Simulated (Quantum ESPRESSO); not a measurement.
# Collinear magnetic orders of CuS2 (Villamaninite) with Quantum ESPRESSO

Does CuS2 (Villamaninite) prefer parallel or opposed moments?

Program: Quantum ESPRESSO 7.5. Level of theory: PBEsol; plane waves with GBRV 1.5 PBEsol potentials, no spin-orbit coupling. Results are calculated unless marked as measured.

### 1. The structure

Symmetry: Pa-3, No. 205, cubic system. The conventional cell has a = 5.789 Å, b = 5.789 Å, c = 5.789 Å, α = 90.00°, β = 90.00°, γ = 90.00°. Cu has 6 S at 2.45 Å nearest. Nearest to S lie 1 S at 2.03 Å and 3 Cu at 2.45 Å. Farther neighbours and most contacts between anions are not listed.

The cell comes from the Crystallography Open Database.

### 2. Run 1 (ferro ++++)

The signs are those of the starting moments on the seeded atoms, the atoms that are given a moment.

pw.in reads:

```
&CONTROL
  calculation = 'scf'
  prefix = 'pwscf'
  outdir = './tmp'
  pseudo_dir = './pseudo'
  disk_io = 'nowf'
/
&SYSTEM
  ibrav = 0
  nat = 12
  ntyp = 2
  ecutwfc = 40
  ecutrho = 280
  nbnd = 81
  occupations = 'smearing'
  smearing = 'fd'
  degauss = 0.00367493
  nspin = 2
  starting_magnetization(1) = 0.0526
  starting_magnetization(2) = 0
/
&ELECTRONS
  conv_thr = 2.4d-08
  electron_maxstep = 150
  mixing_beta = 0.3
/
ATOMIC_SPECIES
Cu     63.5460 cu_pbesol_v1.2.uspp.F.UPF
S      32.0600 s_pbesol_v1.4.uspp.F.UPF
CELL_PARAMETERS angstrom
   5.7891000000    0.0000000000    0.0000000000
   0.0000000000    5.7891000000    0.0000000000
   0.0000000000    0.0000000000    5.7891000000
ATOMIC_POSITIONS crystal
Cu      0.0000000000    0.0000000000    0.0000000000
Cu      0.5000000000    0.0000000000    0.5000000000
Cu      0.5000000000    0.5000000000    0.0000000000
Cu      0.0000000000    0.5000000000    0.5000000000
S       0.3987800000    0.3987800000    0.3987800000
S       0.1012200000    0.6012200000    0.8987800000
S       0.8987800000    0.1012200000    0.6012200000
S       0.6012200000    0.8987800000    0.1012200000
S       0.6012200000    0.6012200000    0.6012200000
S       0.8987800000    0.3987800000    0.1012200000
S       0.1012200000    0.8987800000    0.3987800000
S       0.3987800000    0.1012200000    0.8987800000
K_POINTS automatic
4 4 4 0 0 0
```

On the command line:

```bash
OMP_NUM_THREADS=1 mpirun -n 4 pw.x -nk 4 -in pw.in > pw.out
```

Log:

```text
Program PWSCF v.7.5 starts

     Message from routine setup:
     using ibrav=0 with symmetry is DISCOURAGED, use correct ibrav instead

     K-points division:     npool     =       4
     Subspace diagonalization in iterative solution of the eigenvalue problem:

     G-vector sticks info
     --------------------
     sticks:   dense  smooth     PW     G-vecs:    dense   smooth      PW
     Sum        2669    1533    437               103383    44713    7075

     Using Slab Decomposition

     bravais-lattice index     =            0
     lattice parameter (alat)  =      10.9398  a.u.
     unit-cell volume          =    1309.2716 (a.u.)^3
     number of atoms/cell      =           12
     number of atomic types    =            2
     number of electrons       =       124.00
     number of Kohn-Sham states=           81
     kinetic-energy cutoff     =      40.0000  Ry
     charge density cutoff     =     280.0000  Ry
     scf convergence threshold =      2.4E-08
     mixing beta               =       0.3000
     number of iterations used =            8  plain     mixing
     Exchange-correlation= SLA  PW   PSX  PSC
                           (   1   4  10   8   0   0   0)

     celldm(1)=  10.939814  celldm(2)=   0.000000  celldm(3)=   0.000000
     celldm(4)=   0.000000  celldm(5)=   0.000000  celldm(6)=   0.000000

     crystal axes: (cart. coord. in units of alat)
               a(1) = (   1.000000   0.000000   0.000000 )
               a(2) = (   0.000000   1.000000   0.000000 )
               a(3) = (   0.000000   0.000000   1.000000 )

     reciprocal axes: (cart. coord. in units 2 pi/alat)
               b(1) = (  1.000000  0.000000  0.000000 )
               b(2) = (  0.000000  1.000000  0.000000 )
               b(3) = (  0.000000  0.000000  1.000000 )

     PseudoPot. # 1 for Cu read from file:
     cu_pbesol_v1.2.uspp.F.UPF
     Pseudo is Ultrasoft + core correction, Zval = 19.0
     Generated by new atomic code, or converted to UPF format
     Using radial grid of  867 points,  6 beta functions with:
                l(1) =   0
                l(2) =   0
                l(3) =   1
                l(4) =   1
                l(5) =   2
                l(6) =   2
     Q(r) pseudized with  8 coefficients,  rinner =    1.150   1.150   1.150
                                                       1.150   1.150

     PseudoPot. # 2 for S  read from file:
     s_pbesol_v1.4.uspp.F.UPF
     Pseudo is Ultrasoft + core correction, Zval =  6.0
     Generated by new atomic code, or converted to UPF format
     Using radial grid of  907 points,  6 beta functions with:
                l(1) =   0
                l(2) =   0
                l(3) =   1
                l(4) =   1
                l(5) =   2
                l(6) =   2
     Q(r) pseudized with  8 coefficients,  rinner =    1.300   1.300   1.300
                                                       1.300   1.300

     atomic species   valence    mass     pseudopotential
     Cu               19.00    63.54600     Cu( 1.00)
     S                 6.00    32.06000     S ( 1.00)

     Starting magnetic structure
     atomic species   magnetization
     Cu              0.053
     S               0.000

     24 Sym. Ops., with inversion, found (18 have fractional translation)

   Cartesian axes

     site n.     atom                  positions (alat units)
         1        Cu     tau(   1) = (   0.0000000   0.0000000   0.0000000  )
         2        Cu     tau(   2) = (   0.5000000   0.0000000   0.5000000  )
         3        Cu     tau(   3) = (   0.5000000   0.5000000   0.0000000  )
         4        Cu     tau(   4) = (   0.0000000   0.5000000   0.5000000  )
         5        S      tau(   5) = (   0.3987800   0.3987800   0.3987800  )
         6        S      tau(   6) = (   0.1012200   0.6012200   0.8987800  )
         7        S      tau(   7) = (   0.8987800   0.1012200   0.6012200  )
         8        S      tau(   8) = (   0.6012200   0.8987800   0.1012200  )
         9        S      tau(   9) = (   0.6012200   0.6012200   0.6012200  )
        10        S      tau(  10) = (   0.8987800   0.3987800   0.1012200  )
        11        S      tau(  11) = (   0.1012200   0.8987800   0.3987800  )
        12        S      tau(  12) = (   0.3987800   0.1012200   0.8987800  )

     number of k points=    11  Fermi-Dirac smearing, width (Ry)=  0.0037
                       cart. coord. in units 2pi/alat
        k(    1) = (   0.0000000   0.0000000   0.0000000), wk =   0.0156250
        k(    2) = (   0.0000000   0.0000000   0.2500000), wk =   0.0937500
        k(    3) = (   0.0000000   0.0000000  -0.5000000), wk =   0.0468750
        k(    4) = (   0.0000000   0.2500000   0.2500000), wk =   0.1875000
        k(    5) = (   0.0000000   0.2500000  -0.5000000), wk =   0.0937500
        [... 6 further k-points ...]

     Dense  grid:   103383 G-vectors     FFT dimensions: (  60,  60,  60)

     Smooth grid:    44713 G-vectors     FFT dimensions: (  48,  48,  48)

     Generating pointlists ...
     new r_m :   0.1748 (alat units)  1.9120 (a.u.) for type    1
     new r_m :   0.1446 (alat units)  1.5823 (a.u.) for type    2

     Initial potential from superposition of free atoms

     starting charge     119.9997, renormalised to     124.0000
     Starting wfcs are   84 randomized atomic wfcs

     Self-consistent Calculation

     iteration #  1     ecut=    40.00 Ry     beta= 0.30
     Davidson diagonalization with overlap
     ethr =  1.00E-02,  avg # of iterations =  5.2

     total energy              =   -1805.47217850 Ry
     estimated scf accuracy    <       2.71664739 Ry

     total magnetization       =     2.37 Bohr mag/cell
     absolute magnetization    =     2.58 Bohr mag/cell

     iteration #  2     ecut=    40.00 Ry     beta= 0.30
     Davidson diagonalization with overlap
     ethr =  2.19E-03,  avg # of iterations =  3.1

     total energy              =   -1806.15261021 Ry
     estimated scf accuracy    <       1.42883478 Ry

     total magnetization       =     0.55 Bohr mag/cell
     absolute magnetization    =     0.62 Bohr mag/cell

     iteration #  3     ecut=    40.00 Ry     beta= 0.30
     Davidson diagonalization with overlap
     ethr =  1.15E-03,  avg # of iterations =  1.5

     total energy              =   -1806.21557028 Ry
     estimated scf accuracy    <       0.18582012 Ry

     total magnetization       =     0.85 Bohr mag/cell
     absolute magnetization    =     0.94 Bohr mag/cell

     [... further iterations left out ...]

     iteration # 21     ecut=    40.00 Ry     beta= 0.30
     Davidson diagonalization with overlap
     ethr =  3.55E-10,  avg # of iterations =  3.8

     total energy              =   -1806.27833424 Ry
     estimated scf accuracy    <       0.00000033 Ry

     total magnetization       =     0.00 Bohr mag/cell
     absolute magnetization    =     0.00 Bohr mag/cell

     iteration # 22     ecut=    40.00 Ry     beta= 0.30
     Davidson diagonalization with overlap
     ethr =  2.67E-10,  avg # of iterations =  1.5

     total energy              =   -1806.27833413 Ry
     estimated scf accuracy    <       0.00000073 Ry

     total magnetization       =     0.00 Bohr mag/cell
     absolute magnetization    =     0.00 Bohr mag/cell

     iteration # 23     ecut=    40.00 Ry     beta= 0.30
     Davidson diagonalization with overlap
     ethr =  2.67E-10,  avg # of iterations =  1.6

     total energy              =   -1806.27833414 Ry
     estimated scf accuracy    <       0.00000011 Ry

     total magnetization       =    -0.00 Bohr mag/cell
     absolute magnetization    =     0.00 Bohr mag/cell

     iteration # 24     ecut=    40.00 Ry     beta= 0.30
     Davidson diagonalization with overlap
     ethr =  9.09E-11,  avg # of iterations =  2.0

     Magnetic moment per site  (integrated on atomic sphere of radius R)
     atom   1 (R=0.175)  charge= 17.5124  magn= -0.0000
     atom   2 (R=0.175)  charge= 17.5124  magn= -0.0000
     atom   3 (R=0.175)  charge= 17.5124  magn= -0.0000
     atom   4 (R=0.175)  charge= 17.5124  magn= -0.0000
     atom   5 (R=0.145)  charge=  2.9496  magn=  0.0000
     atom   6 (R=0.145)  charge=  2.9496  magn=  0.0000
     atom   7 (R=0.145)  charge=  2.9496  magn=  0.0000
     atom   8 (R=0.145)  charge=  2.9496  magn=  0.0000
     atom   9 (R=0.145)  charge=  2.9496  magn=  0.0000
     atom  10 (R=0.145)  charge=  2.9496  magn=  0.0000
     atom  11 (R=0.145)  charge=  2.9496  magn=  0.0000
     atom  12 (R=0.145)  charge=  2.9496  magn=  0.0000

     End of self-consistent calculation

     [... lines left out ...]
     the Fermi energy is     9.5063 ev

!    total energy              =   -1806.27833415 Ry
     estimated scf accuracy    <          8.1E-10 Ry
     smearing contrib. (-TS)   =      -0.00323194 Ry
     internal energy E=F+TS    =   -1806.27510221 Ry

     The total energy is F=E-TS. E is the sum of the following terms:
     one-electron contribution =   -1486.93558574 Ry
     hartree contribution      =     799.36910155 Ry
     xc contribution           =    -220.39762353 Ry
     ewald contribution        =    -898.31099448 Ry

     total magnetization       =     0.00 Bohr mag/cell
     absolute magnetization    =     0.00 Bohr mag/cell

     convergence has been achieved in  24 iterations

=------------------------------------------------------------------------------=
   JOB DONE.
=------------------------------------------------------------------------------=
```

Run time: 3.1 min. Hardware: 4 MPI ranks of Arm Neoverse V1, shared host; peak memory 0.95 GiB; 12 min of CPU time.

The spin moment in the atom's sphere vanishes on all atoms.

This step gave:

```
smearing term TS       : 0.04397 eV
magnetization          : 0 μB
absolute magnetization : 0 μB
final state            : non-magnetic
```

Valence density in the ac plane at fractional y = 0.000, with atoms of Cu within 0.2 Å of it. It is the smooth field of the valence electrons, not physical close to the nuclei.

Ten steps, logarithmic in the rise over the least value, from '0' (0 e/Å³) to '9' (59 e/Å³), each cell a mean:
```
8510112211100037
4200112210000013
1000111110000000
0000011100000010
0000000000000111
1000000121001121
1100002564101122
2110014896201112
2211003785100011
1221101342000001
1111000010000000
1110000001000000
0000000011110000
2100000112210001
6410000122211025
9620011122110148
```
Columns run along a (5.8 Å), rows up along c (5.8 Å). Atoms in or near the plane, at fractional coordinates: Cu at (0.00, 0.00), Cu at (0.50, 0.50).

(Continued in part 2 of 2.)

[Logs and program files are shortened in this print: banners, set-up blocks, solver, clock and traceback lines can be left out without a mark of their own.]

[Logs are printed without paths, hosts, clocks, repeated set-up lines and the standing remarks that a program may print on its own settings, such as how far it seeks lower states.]

[Hosts, paths, dates, database ids (printed as entryN), source tags and the programs' standing remarks are cut or masked in the printed files.]

[Where a cell is said to come from a database of computed structures, the database is the Materials Project.]
